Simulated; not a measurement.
# Al2O3 (R-3c): the host for defect calculations, part 3 of 3

Aim: the runs on the perfect crystal Al2O3 (R-3c) that a defect calculation needs first.

Plane-wave PAW DFT, PBE; single point of the host's primitive cell on a dense mesh (the session's first sound run).

So far: The starting structure; Primitive cell on a dense mesh; Self-consistent run; Defect free supercell relaxed from its symmetric sites.

## (5) Defect free supercell relaxed from displaced atoms

This step: plane-wave PAW DFT, PBE; relaxation of the defect-free supercell from random displacements, a test of the host's stability.

pristine.rattled/input.yaml reads:

```yaml
crystal:
  lattice:
    - [9.6171201385, 0.0, 0.0]
    - [-4.8085600693, 8.3286703512, 0.0]
    - [0.0, 0.0, 13.1248717718]
  atoms:
    - { symbol: Al, position: [0.0, 0.0, 0.6478754361] }
    - { symbol: Al, position: [0.1666666666, 0.3333333334, 0.3145421028] }
    - { symbol: Al, position: [0.3333333334, 0.1666666666, 0.9812087694] }
    - { symbol: Al, position: [0.0, 0.0, 0.8521245639] }
    - { symbol: Al, position: [0.1666666666, 0.3333333334, 0.5187912306] }
    - { symbol: Al, position: [0.3333333334, 0.1666666666, 0.1854578972] }
    - { symbol: Al, position: [0.0, 0.0, 0.1478754361] }
    - { symbol: Al, position: [0.1666666666, 0.3333333334, 0.8145421028] }
    - { symbol: Al, position: [0.3333333334, 0.1666666666, 0.4812087694] }
    - { symbol: Al, position: [0.0, 0.0, 0.3521245639] }
    - { symbol: Al, position: [0.1666666666, 0.3333333334, 0.0187912306] }
    - { symbol: Al, position: [0.3333333334, 0.1666666666, 0.6854578972] }
    - { symbol: O, position: [0.0135844681, 0.3333333334, 0.4166666667] }
    - { symbol: O, position: [0.1802511348, 0.1666666666, 0.0833333333] }
    - { symbol: O, position: [0.3469178014, 0.0, 0.75] }
    - { symbol: O, position: [0.0135844681, 0.1802511348, 0.9166666667] }
    - { symbol: O, position: [0.1802511348, 0.0135844681, 0.5833333333] }
    - { symbol: O, position: [0.3469178014, 0.3469178014, 0.25] }
    - { symbol: O, position: [0.1530821986, 0.1530821986, 0.75] }
    - { symbol: O, position: [0.3197488652, 0.4864155319, 0.4166666667] }
    - { symbol: O, position: [0.4864155319, 0.3197488652, 0.0833333333] }
    - { symbol: O, position: [0.0, 0.3469178014, 0.75] }
    - { symbol: O, position: [0.1666666666, 0.1802511348, 0.4166666667] }
    - { symbol: O, position: [0.3333333334, 0.0135844681, 0.0833333333] }
    - { symbol: O, position: [0.0, 0.1530821986, 0.25] }
    - { symbol: O, position: [0.1666666666, 0.4864155319, 0.9166666667] }
    - { symbol: O, position: [0.3333333334, 0.3197488652, 0.5833333333] }
    - { symbol: O, position: [0.1530821986, 0.0, 0.25] }
    - { symbol: O, position: [0.3197488652, 0.3333333334, 0.9166666667] }
    - { symbol: O, position: [0.4864155319, 0.1666666666, 0.5833333333] }
[... 84 atom lines left out ...]
    - { symbol: O, position: [0.5, 0.6530821985, 0.25] }
    - { symbol: O, position: [0.6666666666, 0.9864155319, 0.9166666667] }
    - { symbol: O, position: [0.8333333333, 0.8197488652, 0.5833333333] }
    - { symbol: O, position: [0.6530821985, 0.5, 0.25] }
    - { symbol: O, position: [0.8197488652, 0.8333333333, 0.9166666667] }
    - { symbol: O, position: [0.9864155319, 0.6666666666, 0.5833333333] }
basis:
  ecutwfc: 420
  xc_grid: 2
hamiltonian:
  xc: pbe
kpoints:
  mp_grid: { grid: [1, 1, 1] }
scf:
  occupations: { method: fermi_dirac, width: 0.01 }
  max_iter: 80
output:
  forces: true
relax:
  f_tol: 0.01
  max_steps: 120
  random_displacement: { amplitude: 0.08, seed: 57 }
checkpoint:
  write: "../pristine.rattled.run"
  compress: false
  write_wavefunctions: false
  write_every: 100000
```

Launch:

```bash
$ dft run input.yaml --threads 4 --pin off --max-ram 7536MiB --backend cpu --events-out ev --progress --plain --runs-dir out
```

Numbers of over 12 decimals in the logs are rounded to 6 here.

What it wrote:

```text
[...]
Crystal: 120 atoms, lattice volume = 1051.274 Å³
Basis set: ecut = 420 eV, 20497 PW (Γ), exchange–correlation on 144×144×180 points (8 copies of the dense FFT grid, shifted against one another)
Bands: 408, of which v1, the nominal top of the filled ones, is band 288 counted from 1 (287 counted from 0)
Symmetry: 1 space group operations
k-points: 1
[...]
SCF iter   1: F=—  HF=-66827.532553 eV  |F-HF|=—  |Δ(HF+E_count)|=         —  Δρ=1.76e-3  dr2=2.56e-2  ethr=1.77e-3  ⟨swp⟩=7.0  Hψ=1970  notcnv=0  defer=54
[...]
SCF iter   6: F=-66827.551483 eV  HF=-66827.551484 eV  |F-HF|=7.13e-7  |Δ(HF+E_count)|=   1.46e-6  Δρ=1.30e-5  dr2=1.27e-6  ethr=4.34e-10  ⟨swp⟩=4.0  Hψ=1154  notcnv=0
SCF 1 converged in 6 iterations: F = -66827.551483 eV  dr2 = 1.27e-6
[...]
relax step   1: F+E_penalty+E_count = -66827.55148312 eV  Δ(F+E_penalty+E_count) = +0.000e0 eV  max|allowed force component| = 2.680e0 eV/Å  Δτ_max = 0.0000 Å  (6 SCF iters, dr2 threshold 2.50e-6 eV, accepted)
[... the SCF cycles and remarks between the steps are left out from here to the last step ...]
relax step   2: F+E_penalty+E_count = -66832.17178641 eV  Δ(F+E_penalty+E_count) = -4.620e0 eV  max|allowed force component| = 1.717e0 eV/Å  Δτ_max = 0.0710 Å  (6 SCF iters, dr2 threshold 1.00e-4 eV, accepted)
relax step   3: F+E_penalty+E_count = -66834.81089145 eV  Δ(F+E_penalty+E_count) = -2.639e0 eV  max|allowed force component| = 4.153e-2 eV/Å  Δτ_max = 0.0880 Å  (6 SCF iters, dr2 threshold 1.00e-4 eV, accepted)
relax step   4: F+E_penalty+E_count = -66834.81090531 eV  Δ(F+E_penalty+E_count) = -1.386e-5 eV  max|allowed force component| = 4.159e-2 eV/Å  Δτ_max = 0.0000 Å  (4 SCF iters, accepted)
relax step   5: F+E_penalty+E_count = -66834.81229312 eV  Δ(F+E_penalty+E_count) = -1.388e-3 eV  max|allowed force component| = 9.709e-4 eV/Å  Δτ_max = 0.0035 Å  (5 SCF iters, dr2 threshold 1.08e-7 eV, accepted)
[...]
SCF iter   3: F=-66834.812293 eV  HF=-66834.812293 eV  |F-HF|=2.95e-9  |Δ(HF+E_count)|=   2.02e-9  Δρ=1.10e-6  dr2=1.16e-8  ethr=5.41e-12  ⟨swp⟩=1.0  Hψ=986  notcnv=0
SCF 6 converged in 3 iterations: F = -66834.812293 eV  dr2 = 1.16e-8
relax step   6: F+E_penalty+E_count = -66834.81229314 eV  Δ(F+E_penalty+E_count) = -1.954e-8 eV  max|allowed force component| = 9.674e-4 eV/Å  Δτ_max = 0.0000 Å  (3 SCF iters, accepted)
SCF converged after 3 iterations
Free energy (F): -66834.812293 eV
[...]
Internal energy: -66834.812293 eV  (E = F + TS)
E sigma→0 (E₀):  -66834.812293 eV
Fermi energy:    10.290285 eV
[...]
--- Forces (eV/Å), atoms counted from 1 ---
  atom   1  Al     0.00020474     0.00000343     0.00000088
  atom   2  Al    -0.00071142    -0.00010359    -0.00041548
  atom   3  Al     0.00036891     0.00012955    -0.00061263
  atom   4  Al     0.00020509     0.00022744     0.00047215
  atom   5  Al     0.00013758     0.00071306    -0.00029641
  atom   6  Al    -0.00044381    -0.00040257    -0.00061801
  atom   7  Al     0.00008842    -0.00036852    -0.00070263
  atom   8  Al    -0.00018458     0.00041757     0.00004727
  atom   9  Al    -0.00008223     0.00005464    -0.00004098
  atom  10  Al     0.00024160     0.00003020    -0.00028920
  atom  11  Al    -0.00029896    -0.00034842     0.00006504
  atom  12  Al    -0.00031547    -0.00031857     0.00022137
  atom  13  O     -0.00011755    -0.00056486    -0.00004591
  atom  14  O     -0.00006451     0.00010220     0.00037029
  atom  15  O     -0.00006610    -0.00012491    -0.00019336
  atom  16  O      0.00038838    -0.00026923    -0.00011877
  atom  17  O     -0.00040535     0.00024147    -0.00001319
  atom  18  O      0.00007152     0.00031752    -0.00008155
  atom  19  O      0.00029381    -0.00018940    -0.00014718
  atom  20  O     -0.00012321     0.00017923     0.00012633
  atom  21  O     -0.00019961    -0.00013464     0.00014673
  atom  22  O      0.00000451    -0.00075604    -0.00009744
  atom  23  O      0.00047378     0.00016690    -0.00007444
  atom  24  O      0.00008931     0.00023871     0.00064495
  atom  25  O      0.00048624     0.00012360    -0.00021144
  atom  26  O     -0.00035860     0.00002341     0.00000959
  atom  27  O      0.00042027     0.00013998    -0.00002254
  atom  28  O      0.00002983     0.00006412    -0.00002432
  atom  29  O      0.00028145     0.00039840     0.00010592
  atom  30  O      0.00016275    -0.00006128    -0.00013824
  atom  31  Al     0.00042719     0.00020947    -0.00014469
  atom  32  Al     0.00009191    -0.00096738    -0.00024709
  atom  33  Al    -0.00022823    -0.00016421     0.00022895
  atom  34  Al    -0.00020357    -0.00030655     0.00038143
  atom  35  Al    -0.00030163    -0.00007785     0.00066652
  atom  36  Al     0.00004282     0.00015277    -0.00055592
  atom  37  Al     0.00020206    -0.00016785    -0.00060664
  atom  38  Al    -0.00023527    -0.00044140    -0.00018290
  atom  39  Al    -0.00064192    -0.00055895    -0.00033883
  atom  40  Al    -0.00019585     0.00026024    -0.00030010
[...]
atom 109  O     -0.00042690     0.00014918     0.00009801
  atom 110  O      0.00016178     0.00002450     0.00000687
  atom 111  O      0.00001215    -0.00003954     0.00023594
  atom 112  O      0.00011168     0.00007482    -0.00002894
  atom 113  O      0.00012103     0.00014589     0.00045371
  atom 114  O      0.00001282     0.00022691     0.00043578
  atom 115  O      0.00038894     0.00016983     0.00033470
  atom 116  O     -0.00054954    -0.00050765    -0.00047886
  atom 117  O     -0.00030767     0.00029640    -0.00010840
  atom 118  O      0.00000858    -0.00027753     0.00026287
  atom 119  O     -0.00027540     0.00008382    -0.00019975
  atom 120  O     -0.00000545    -0.00017392     0.00022507
  max |Σ_I F_I| component: 2.75e-5 eV/Å
--- Relaxed structure (6 steps of the walk, 6 accepted, 0 SCFs on fresh bases) ---
  F+E_penalty+E_count = -66834.81229314 eV   max|allowed force component| = 9.674e-4 eV/Å
  atoms:
    - { symbol: Al, position: [-0.000430, -0.000369, 0.648134] }
    - { symbol: Al, position: [0.166240, 0.332968, 0.314807] }
    - { symbol: Al, position: [0.332895, 0.166297, 0.981470] }
    - { symbol: Al, position: [-0.000437, -0.000369, 0.852441] }
    - { symbol: Al, position: [0.166227, 0.332961, 0.519115] }
    - { symbol: Al, position: [0.332910, 0.166307, 0.185778] }
    - { symbol: Al, position: [-0.000424, -0.000358, 0.148138] }
    - { symbol: Al, position: [0.166234, 0.332963, 0.814800] }
    - { symbol: Al, position: [0.332896, 0.166295, 0.481467] }
    - { symbol: Al, position: [-0.000439, -0.000368, 0.352446] }
    - { symbol: Al, position: [0.166244, 0.332977, 0.019108] }
    - { symbol: Al, position: [0.332904, 0.166301, 0.685776] }
    - { symbol: O, position: [0.013110, 0.332969, 0.416961] }
    - { symbol: O, position: [0.179779, 0.166304, 0.083620] }
    - { symbol: O, position: [0.346444, -0.000363, 0.750290] }
    - { symbol: O, position: [0.013111, 0.179846, 0.916952] }
    - { symbol: O, position: [0.179777, 0.013169, 0.583620] }
    - { symbol: O, position: [0.346442, 0.346505, 0.250292] }
    - { symbol: O, position: [0.152693, 0.152759, 0.750286] }
    - { symbol: O, position: [0.319362, 0.486090, 0.416957] }
    - { symbol: O, position: [0.486030, 0.319431, 0.083623] }
    - { symbol: O, position: [-0.000429, 0.346514, 0.750287] }
    - { symbol: O, position: [0.166226, 0.179836, 0.416959] }
    - { symbol: O, position: [0.332904, 0.013176, 0.083618] }
    - { symbol: O, position: [-0.000433, 0.152761, 0.250293] }
    - { symbol: O, position: [0.166245, 0.486099, 0.916953] }
    - { symbol: O, position: [0.332895, 0.319422, 0.583623] }
    - { symbol: O, position: [0.152697, -0.000361, 0.250288] }
    - { symbol: O, position: [0.319360, 0.332964, 0.916952] }
    - { symbol: O, position: [0.486023, 0.166297, 0.583622] }
    - { symbol: Al, position: [-0.000438, 0.499631, 0.648133] }
    - { symbol: Al, position: [0.166237, 0.832972, 0.314797] }
    - { symbol: Al, position: [0.332911, 0.666308, 0.981465] }
    - { symbol: Al, position: [-0.000421, 0.499642, 0.852440] }
    - { symbol: Al, position: [0.166235, 0.832962, 0.519102] }
    - { symbol: Al, position: [0.332899, 0.666297, 0.185776] }
    - { symbol: Al, position: [-0.000435, 0.499634, 0.148137] }
    - { symbol: Al, position: [0.166237, 0.832975, 0.814804] }
    - { symbol: Al, position: [0.332908, 0.666303, 0.481469] }
    - { symbol: Al, position: [-0.000428, 0.499631, 0.352444] }
    - { symbol: Al, position: [0.166236, 0.832963, 0.019115] }
    - { symbol: Al, position: [0.332897, 0.666302, 0.685778] }
    - { symbol: O, position: [0.013107, 0.832966, 0.416952] }
    - { symbol: O, position: [0.179777, 0.666299, 0.083622] }
    - { symbol: O, position: [0.346439, 0.499632, 0.750286] }
    - { symbol: O, position: [0.013110, 0.679840, 0.916956] }
    - { symbol: O, position: [0.179774, 0.513173, 0.583623] }
    - { symbol: O, position: [0.346446, 0.846509, 0.250282] }
    - { symbol: O, position: [0.152694, 0.652765, 0.750289] }
    - { symbol: O, position: [0.319360, 0.986089, 0.416951] }
    - { symbol: O, position: [0.486031, 0.819429, 0.083616] }
    - { symbol: O, position: [-0.000434, 0.846509, 0.750286] }
    - { symbol: O, position: [0.166236, 0.679839, 0.416952] }
    - { symbol: O, position: [0.332910, 0.513180, 0.083622] }
    - { symbol: O, position: [-0.000433, 0.652759, 0.250285] }
    - { symbol: O, position: [0.166229, 0.986089, 0.916955] }
    - { symbol: O, position: [0.332898, 0.819423, 0.583620] }
    - { symbol: O, position: [0.152695, 0.499638, 0.250294] }
    - { symbol: O, position: [0.319362, 0.832971, 0.916955] }
    - { symbol: O, position: [0.486028, 0.666304, 0.583620] }
    - { symbol: Al, position: [0.499566, -0.000369, 0.648132] }
    - { symbol: Al, position: [0.666238, 0.332968, 0.314800] }
    - { symbol: Al, position: [0.832909, 0.166309, 0.981464] }
    - { symbol: Al, position: [0.499571, -0.000361, 0.852445] }
    - { symbol: Al, position: [0.666226, 0.332960, 0.519110] }
    - { symbol: Al, position: [0.832905, 0.166298, 0.185773] }
    - { symbol: Al, position: [0.499573, -0.000366, 0.148131] }
    - { symbol: Al, position: [0.666244, 0.332973, 0.814801] }
    - { symbol: Al, position: [0.832895, 0.166300, 0.481473] }
    - { symbol: Al, position: [0.499569, -0.000363, 0.352440] }
    - { symbol: Al, position: [0.666230, 0.332967, 0.019107] }
    - { symbol: Al, position: [0.832897, 0.166293, 0.685781] }
    - { symbol: O, position: [0.513107, 0.332967, 0.416956] }
    - { symbol: O, position: [0.679780, 0.166302, 0.083615] }
    - { symbol: O, position: [0.846442, -0.000369, 0.750290] }
    - { symbol: O, position: [0.513114, 0.179851, 0.916956] }
[...]
- { symbol: Al, position: [0.499564, 0.499633, 0.648134] }
    - { symbol: Al, position: [0.666230, 0.832966, 0.314799] }
    - { symbol: Al, position: [0.832905, 0.666300, 0.981469] }
    - { symbol: Al, position: [0.499571, 0.499634, 0.852439] }
    - { symbol: Al, position: [0.666242, 0.832971, 0.519109] }
    - { symbol: Al, position: [0.832900, 0.666304, 0.185775] }
    - { symbol: Al, position: [0.499571, 0.499637, 0.148136] }
    - { symbol: Al, position: [0.666228, 0.832962, 0.814797] }
    - { symbol: Al, position: [0.832899, 0.666292, 0.481464] }
    - { symbol: Al, position: [0.499568, 0.499632, 0.352447] }
    - { symbol: Al, position: [0.666247, 0.832976, 0.019106] }
    - { symbol: Al, position: [0.832902, 0.666301, 0.685771] }
[...]
- { symbol: O, position: [0.652695, 0.652758, 0.750284] }
    - { symbol: O, position: [0.819355, 0.986093, 0.416958] }
    - { symbol: O, position: [0.986030, 0.819430, 0.083623] }
    - { symbol: O, position: [0.499565, 0.846507, 0.750288] }
    - { symbol: O, position: [0.666235, 0.679841, 0.416952] }
    - { symbol: O, position: [0.832900, 0.513172, 0.083618] }
    - { symbol: O, position: [0.499564, 0.652758, 0.250287] }
    - { symbol: O, position: [0.666244, 0.986099, 0.916955] }
    - { symbol: O, position: [0.832903, 0.819424, 0.583620] }
    - { symbol: O, position: [0.652695, 0.499636, 0.250288] }
    - { symbol: O, position: [0.819363, 0.832966, 0.916956] }
    - { symbol: O, position: [0.986027, 0.666299, 0.583616] }
```

It took 38 s on 4 threads of Intel Xeon Platinum 8259CL at 2.50GHz (Skylake/Cascade Lake), shared host; peak memory 1.6 GiB; 2.3 min of CPU time.

The steps of the relaxation:

```
step  energy less that of the first step (eV)  largest force component (eV/Å)
   1                                   0.0000                          2.6797
   2                                  -4.6203                          1.7166
   3                                  -7.2594                          0.0415
   4                                  -7.2594                          0.0416
   5                                  -7.2608                          0.0010
   6                                  -7.2608                          0.0010
```

The relaxation ends 61 meV an atom lower than the displaced start, with a largest force component of 9.7e-4 eV/Å.

## (6) Summary of results

| Property | Result |
| --- | --- |
| supercell relaxed in its symmetry less the displaced and relaxed one | 0.000 eV |
| energy an atom at the zone centre alone less that on the dense mesh | 0.004 eV |

Step 5: The energy fell by 7.261 eV from the randomly displaced start; the atoms end within 0.005 Å of the sites as typed, once the mean shift is taken out. The displaced cell ends within 0.01 eV of the symmetric one relaxed in its symmetry, so no lower structure shows in this supercell. All at zero temperature.

[Logs are printed without paths, hosts, clocks, repeated set-up lines and the standing remarks that a program may print on its own settings, such as how far it seeks lower states.]

[Hosts, paths, dates, database ids (printed as entryN), source tags and the programs' standing remarks are cut or masked in the printed files.]

[Runs of the host that timed out are not shown.]

[For some hosts the program warned that the k-mesh of the response run may be too coarse for force constants and the static dielectric constant; such warnings are not always shown.]
